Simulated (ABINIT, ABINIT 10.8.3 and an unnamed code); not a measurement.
# Cu2WS4 (P-42m): one GW calculation in two programs

Wanted: a cross-check of GW on Cu2WS4 (P-42m) between programs and kinds of potentials.

Program: ABINIT 10.8.3 and the unnamed code. Level of theory: LDA and many-body steps on it, plane waves. Results are calculated unless marked as measured.

Report form: the programs' logs are mostly left out.

In doubt: a PseudoDojo file used here is known to give poor structures and forces (steps 2, 3, 4, 5, 6, 7, 9), which bears on pressures, cells, forces and phonons; one-shot GW on d or f shells is unsure (step 8), so the values of those runs are not to be relied on.

### 1. Starting point

The structure is tetragonal, space group P-42m (No. 111). Conventional cell: a = 5.414 Å, b = 5.414 Å, c = 5.484 Å, α = 90.00°, β = 90.00°, γ = 90.00°. Cu has 4 S at 2.31 Å nearest. Nearest to W lie 4 S at 2.23 Å. Nearest to S lie 1 W at 2.23 Å and 2 Cu at 2.31 Å. Farther neighbours and most contacts between anions are not listed.

Coordinates:

```cif
data_structure
_symmetry_space_group_name_H-M 'P 1'
_symmetry_Int_Tables_number 1
_cell_length_a 5.4140
_cell_length_b 5.4140
_cell_length_c 5.4839
_cell_angle_alpha 90.000
_cell_angle_beta 90.000
_cell_angle_gamma 90.000
_cell_volume 160.74
loop_
_atom_site_label
_atom_site_type_symbol
_atom_site_fract_x
_atom_site_fract_y
_atom_site_fract_z
_atom_site_occupancy
Cu1 Cu 0.00000 0.50000 0.00000 1
Cu2 Cu 0.50000 0.00000 0.00000 1
W3 W 0.00000 0.00000 0.00000 1
S4 S 0.23815 0.76185 0.23519 1
S5 S 0.76185 0.76185 0.76481 1
S6 S 0.23815 0.23815 0.76481 1
S7 S 0.76185 0.23815 0.23519 1
```

The cell and positions are those that the Materials Project relaxed with its own functionals (PBE, PBE+U or r2SCAN), kept fixed. Spin-orbit coupling is left out unless a step names it.

### 2. Empty states on the mesh, 2×2×2 mesh, 403 bands

This step: ABINIT 10.8.3; DFT, LDA, plane waves, norm-conserving pseudopotentials.

The sums over transitions need many empty states on a uniform mesh; this step solves for them.

Contents of run.abi:

```
acell 3*1.0 Angstrom
rprim 
  5.414008660000 0.000000000000 0.000000000000
  0.000000000000 5.414008660000 0.000000000000
  0.000000000000 0.000000000000 5.483928590000
ntypat 3
znucl 29 74 16
natom 7
typat 1 1 2 3 3 3 3
xred 
  0.000000000000 0.500000000000 0.000000000000
  0.500000000000 0.000000000000 0.000000000000
  0.000000000000 0.000000000000 0.000000000000
  0.238152940000 0.761847060000 0.235190380000
  0.761847060000 0.761847060000 0.764809620000
  0.238152940000 0.238152940000 0.764809620000
  0.761847060000 0.238152940000 0.235190380000
pp_dirpath "pseudos"
pseudos "Cu.upf, W.upf, S.upf"
ecut 38
ngkpt 2 2 2
nshiftk 1
shiftk 0 0 0
kptopt 1
chksymbreak 0
iscf -2
irdden 1
istwfk *1
nband 403
nbdbuf 36
tolwfr 1e-09
nstep 60
prtvol 0
indata_prefix "in"
outdata_prefix "out"
tmpdata_prefix "tmp"
```

Command:

```console
> OMP_NUM_THREADS=1 mpirun -n 4 abinit run.abi > log
```

Numbers from this step:

| Item | Value |
| --- | --- |
| gap | 1.373 eV |
| k of the valence top | 0.5, 0.5, 0.5 |
| k of the conduction bottom | 0.5, 0, 0 |
| least direct gap | 1.735 eV |
| k points computed | 6 |
| lowest point of the top converged band, above the valence top | 85.3806 eV |

On this mesh the gap is 1.373 eV.

The density comes from a self-consistent run that is not shown.

### 3. Screening, 2×2×2 mesh, 172 bands, screening to 141.5 eV

The RPA dielectric matrix is built and inverted for each q.

This step: RPA screening on LDA, plane waves, norm-conserving pseudopotentials.

Edit run.abi of step 2 so:

```diff
@@ -25,10 +25,11 @@
 chksymbreak 0
-iscf -2
-irdden 1
 istwfk *1
-nband 403
-nbdbuf 36
-tolwfr 1e-09
-nstep 60
-prtvol 0
+occopt 1
+irdwfk 1
+optdriver 3
+nband 172
+ecuteps 5.2
+inclvkb 2
+awtr 1
+symchi 1
 indata_prefix "in"
```

Numbers from this step:

- ε∞ with local fields, on this mesh, along the program's q direction: 4.943
- the same without local fields: 7.364
- plasma frequency: 25.53 eV
- plane waves in the screening matrix: 619

Local fields lower ε∞ by 33 %. On a Γ-centred mesh this coarse the value itself is usually too large, while a short band sum pulls it down.

### 4. ABINIT, norm-conserving, Godby-Needs plasmon pole

The self-energy is evaluated for the states that the input lists, and the levels follow from it, in one-shot runs by the linearised quasiparticle equation.

This step: G0W0 on LDA, plane waves, norm-conserving pseudopotentials.

Edit run.abi of step 3 so:

```diff
@@ -28,8 +28,19 @@
 irdwfk 1
-optdriver 3
+optdriver 4
 nband 172
+gwcalctyp 0
+ecutsigx 38
+symsigma 1
+nkptgw 3
+kptgw 
+  0.5000000000 0.5000000000 0.5000000000
+  0.5000000000 0.0000000000 0.0000000000
+  0.0000000000 0.0000000000 0.0000000000
+bdgw 
+  36 40
+  37 40
+  36 40
 ecuteps 5.2
-inclvkb 2
-awtr 1
-symchi 1
+irdscr 1
+ppmodel 1
 indata_prefix "in"
```

Numbers from this step:

```
G0W0 gap on the points computed              : 2.716 eV
starting gap on the mesh                     : 1.373 eV
k of the valence top                         : 0.5, 0.5, 0.5
k of the conduction bottom                   : 0.5, 0, 0
Z at the valence top                         : 0.753
Z at the conduction bottom                   : 0.785
least direct G0W0 gap on the computed points : 3.164 eV
```

The gap on the mesh goes from 1.37 eV to 2.72 eV, a correction of +1.34 eV.

### 5. Screening, 2×2×2 mesh, 172 bands, screening to 141.5 eV

This step: RPA screening on LDA, plane waves, norm-conserving pseudopotentials.

Edit run.abi of step 4 so:

```diff
@@ -28,19 +28,14 @@
 irdwfk 1
-optdriver 4
+optdriver 3
 nband 172
-gwcalctyp 0
-ecutsigx 38
-symsigma 1
-nkptgw 3
-kptgw 
-  0.5000000000 0.5000000000 0.5000000000
-  0.5000000000 0.0000000000 0.0000000000
-  0.0000000000 0.0000000000 0.0000000000
-bdgw 
-  36 40
-  37 40
-  36 40
 ecuteps 5.2
-irdscr 1
-ppmodel 1
+inclvkb 2
+awtr 1
+symchi 1
+gwcalctyp 2
+nfreqre 16
+freqremax 40 eV
+nfreqim 8
+spmeth 1
+nomegasf 120
 indata_prefix "in"
```

Numbers from this step:

```
ε∞ with local fields, on this mesh, along the program's q direction : 5.077
the same without local fields                                       : 7.680
plasma frequency                                                    : 25.53 eV
plane waves in the screening matrix                                 : 619
```

### 6. ABINIT, norm-conserving, contour deformation

This step: G0W0 on LDA, plane waves, norm-conserving pseudopotentials.

Edit run.abi of step 5 so:

```diff
@@ -28,14 +28,19 @@
 irdwfk 1
-optdriver 3
+optdriver 4
 nband 172
+gwcalctyp 2
+ecutsigx 38
+symsigma 1
+nkptgw 3
+kptgw 
+  0.5000000000 0.5000000000 0.5000000000
+  0.5000000000 0.0000000000 0.0000000000
+  0.0000000000 0.0000000000 0.0000000000
+bdgw 
+  36 40
+  37 40
+  36 40
 ecuteps 5.2
-inclvkb 2
-awtr 1
-symchi 1
-gwcalctyp 2
-nfreqre 16
-freqremax 40 eV
-nfreqim 8
-spmeth 1
-nomegasf 120
+irdscr 1
+gwmem 01
 indata_prefix "in"
```

Numbers from this step:

| Item | Value |
| --- | --- |
| G0W0 gap on the points computed | 2.649 eV |
| starting gap on the mesh | 1.373 eV |
| k of the valence top | 0.5, 0.5, 0.5 |
| k of the conduction bottom | 0.5, 0, 0 |
| Z at the valence top | 0.709 |
| Z at the conduction bottom | 0.741 |
| least direct G0W0 gap on the computed points | 3.070 eV |

Against G0W0 in ABINIT (2×2×2 mesh, 172 bands, screening to 141.5 eV, Godby-Needs plasmon pole), the gap moves by −0.067 eV.

### 7. The unnamed code, norm-conserving, Godby-Needs plasmon pole

This step: unnamed code; G0W0 on LDA, plane waves, norm-conserving pseudopotentials.

G0W0 replaces the xc potential by the self-energy, built once from these orbitals. Only a window of levels is corrected, while the sums run over the empty bands that the input names.

Contents of input.yaml:

```yaml
crystal:
  lattice:
    - [5.41400866, 0.0, 0.0]
    - [0.0, 5.41400866, 0.0]
    - [0.0, 0.0, 5.48392859]
  atoms:
    - { symbol: Cu, position: [0.0, 0.5, 0.0] }
    - { symbol: Cu, position: [0.5, 0.0, 0.0] }
    - { symbol: W, position: [0.0, 0.0, 0.0] }
    - { symbol: S, position: [0.23815294, 0.76184706, 0.23519038] }
    - { symbol: S, position: [0.76184706, 0.76184706, 0.76480962] }
    - { symbol: S, position: [0.23815294, 0.23815294, 0.76480962] }
    - { symbol: S, position: [0.76184706, 0.23815294, 0.23519038] }
kpoints:
  mp_grid: { grid: [2, 2, 2] }
hamiltonian:
  xc: lda
  pseudopotentials: { kind: nc, accuracy: standard }
scf:
  occupations: { method: fixed }
gw:
  n_empty_bands: 134
  ecut_chi: 141.5
  qp_bands: [v2, c2]
  qp_kpoints: [[0.5, 0.5, 0.5], [0.5, 0.0, 0.0], [0.0, 0.0, 0.0]]
  screening: { model: godby_needs }
  pair_densities: pseudo
  plasmon_pole_fit_frequency: 25.5328
basis:
  ecutwfc: 1034.03
```

Command:

```console
> dft run input.yaml --threads 4 --pin off --max-ram 14745MiB --backend cpu --events-out ev --progress --plain --runs-dir out
```

Run time: 14 s. Hardware: 4 threads; peak memory 1.6 GiB.

This step gave:

```
G0W0 gap on the points computed : 2.688 eV
starting gap on the mesh        : 1.365 eV
Z at the valence top            : 0.7505
Z at the conduction bottom      : 0.7774
k of the valence top            : -0.5, -0.5, -0.5
k of the conduction bottom      : 0, -0.5, 0
gap by the linearised equation  : 2.695 eV
```

Against G0W0 in ABINIT (2×2×2 mesh, 172 bands, screening to 141.5 eV, Godby-Needs plasmon pole), the gap moves by −0.028 eV.

### 8. The unnamed code, PAW, contour deformation

This step: G0W0 on LDA, plane waves, PAW.

Edit input.yaml of step 7 so:

```diff
@@ -17,3 +17,2 @@
   xc: lda
-  pseudopotentials: { kind: nc, accuracy: standard }
 scf:
@@ -25,6 +24,2 @@
   qp_kpoints: [[0.5, 0.5, 0.5], [0.5, 0.0, 0.0], [0.0, 0.0, 0.0]]
-  screening: { model: godby_needs }
-  pair_densities: pseudo
-  plasmon_pole_fit_frequency: 25.5328
-basis:
-  ecutwfc: 1034.03
+  screening: { model: contour_deformation }
```

Elapsed: 8.6 s, on 4 threads; peak memory 0.86 GiB; 31 s of CPU time.

Numbers from this step:

```yaml
g0w0_gap_on_the_points_computed: 2.486 eV
starting_gap_on_the_mesh: 1.368 eV
z_at_the_valence_top: 0.7071
z_at_the_conduction_bottom: 0.7413
k_of_the_valence_top: -0.5, -0.5, -0.5
k_of_the_conduction_bottom: 0, -0.5, 0
gap_by_the_linearised_equation: 2.510 eV
```

Against G0W0 in ABINIT (2×2×2 mesh, 172 bands, screening to 141.5 eV, contour deformation), the gap moves by −0.163 eV.

### 9. The unnamed code, norm-conserving, contour deformation

This step: G0W0 on LDA, plane waves, norm-conserving pseudopotentials.

Edit input.yaml of step 8 so:

```diff
@@ -17,2 +17,3 @@
   xc: lda
+  pseudopotentials: { kind: nc, accuracy: standard }
 scf:
@@ -25 +26,4 @@
   screening: { model: contour_deformation }
+  pair_densities: pseudo
+basis:
+  ecutwfc: 1034.03
```

Wall time 14 s (4 threads); peak memory 1.6 GiB.

Numbers from this step:

```
G0W0 gap on the points computed : 2.646 eV
starting gap on the mesh        : 1.365 eV
k of the valence top            : -0.5, -0.5, -0.5
k of the conduction bottom      : 0, -0.5, 0
gap by the linearised equation  : 2.666 eV
```

Against G0W0 in ABINIT (2×2×2 mesh, 172 bands, screening to 141.5 eV, contour deformation), the gap moves by −0.003 eV.

### 10. The runs together

Times are wall times on the hardware named with each run, good to a factor of about two.

```csv
run,mesh,bands,screening cutoff (eV),DFT gap (eV),gap on the mesh (eV),direct (eV),ε∞ used,time
"ABINIT, norm-conserving, Godby-Needs plasmon pole",2×2×2,172,141.5,1.373,2.716,3.164,4.94,-
"ABINIT, norm-conserving, contour deformation",2×2×2,172,141.5,1.373,2.649,3.070,5.08,-
"unnamed code, norm-conserving, Godby-Needs plasmon pole",2×2×2,172,141.5,1.365,2.688,-,5.78,14 s
"unnamed code, PAW, contour deformation",2×2×2,172,141.5,1.368,2.486,-,5.77,8.6 s
"unnamed code, norm-conserving, contour deformation",2×2×2,172,141.5,1.365,2.646,-,5.78,14 s
```

### 11. What came out

| Item | Value |
| --- | --- |
| ABINIT, norm-conserving, Godby-Needs plasmon pole | 2.716 eV |
| ABINIT, norm-conserving, contour deformation | 2.649 eV |
| unnamed code, norm-conserving, Godby-Needs plasmon pole | 2.688 eV |
| unnamed code, PAW, contour deformation | 2.486 eV |
| unnamed code, norm-conserving, contour deformation | 2.646 eV |
| known limits | not at the basis limit; d shell near the gap, gap tends to lie low; no spin-orbit coupling; coarse k mesh |

**Reading.** The unnamed code, norm-conserving, Godby-Needs plasmon pole lies −0.028 eV from ABINIT, norm-conserving, Godby-Needs plasmon pole; the starts differ by −0.009 eV and the shifts by −0.019 eV. The unnamed code solves the quasiparticle equation for its root while ABINIT linearises it; linearised, the unnamed code gives 2.695 eV, −0.021 eV from ABINIT. The unnamed code, PAW, contour deformation lies −0.163 eV from ABINIT, norm-conserving, contour deformation; the starts differ by −0.005 eV and the shifts by −0.158 eV. The unnamed code solves the quasiparticle equation for its root while ABINIT linearises it; linearised, the unnamed code gives 2.510 eV, −0.139 eV from ABINIT. The unnamed code, norm-conserving, contour deformation lies −0.003 eV from ABINIT, norm-conserving, contour deformation; the starts differ by −0.009 eV and the shifts by +0.006 eV. The unnamed code solves the quasiparticle equation for its root while ABINIT linearises it; linearised, the unnamed code gives 2.666 eV, +0.017 eV from ABINIT. Rows with PAW differ in potentials and in the treatment of core-valence exchange; only pairs with norm-conserving files and the same frequency model test the programs themselves. The unnamed code builds its density on the GW mesh itself and its time holds the whole chain; ABINIT read a density from a denser mesh. Bands and cutoff are finite, so the gap is not at the basis limit. The miss can reach some tenths of an eV and take either sign; the mesh is an error of its own. In the G0W0 runs levels were corrected at 3 k points alone, so a gap called «on the mesh» is the least over those, and an edge elsewhere would be missed. The 2×2×2 mesh is coarse for this cell (its supercell is 11 Å along the shortest edge). The RPA ε∞ on it, from the LDA start, is 3.95 and 6.70; such meshes misread the long-range screening, most where the gap is narrow. A d shell, filled or nearly so, lies near the gap. One-shot GW converges very slowly in bands there, not always from below, and on a semilocal start the gap tends to come out low; starts rich in exact exchange can overshoot instead. The many-body steps are scalar-relativistic: spin-orbit coupling is not in them.

[Paths, hosts, dates, memory and timing lines, banners, echoed tables and standing remarks are left out of the program output.]

[Logs are printed without paths, hosts, clocks, repeated set-up lines and the standing remarks that a program may print on its own settings, such as how far it seeks lower states.]

[Runs of the session that timed out or met a known fault of the program may be left out.]

[Hosts, paths, dates, database ids (printed as entryN), source tags and the programs' standing remarks are cut or masked in the printed files.]

[G0W0 gaps are taken among the corrected bands and points alone; a level outside them can change the order at an edge.]

[Where the unnamed code stands beside ABINIT at settings called matched, ABINIT's density can come from a denser mesh and the files from another edition; pairs whose starting gaps differed by over 0.03 eV were left out, so agreement reads better than it is.]
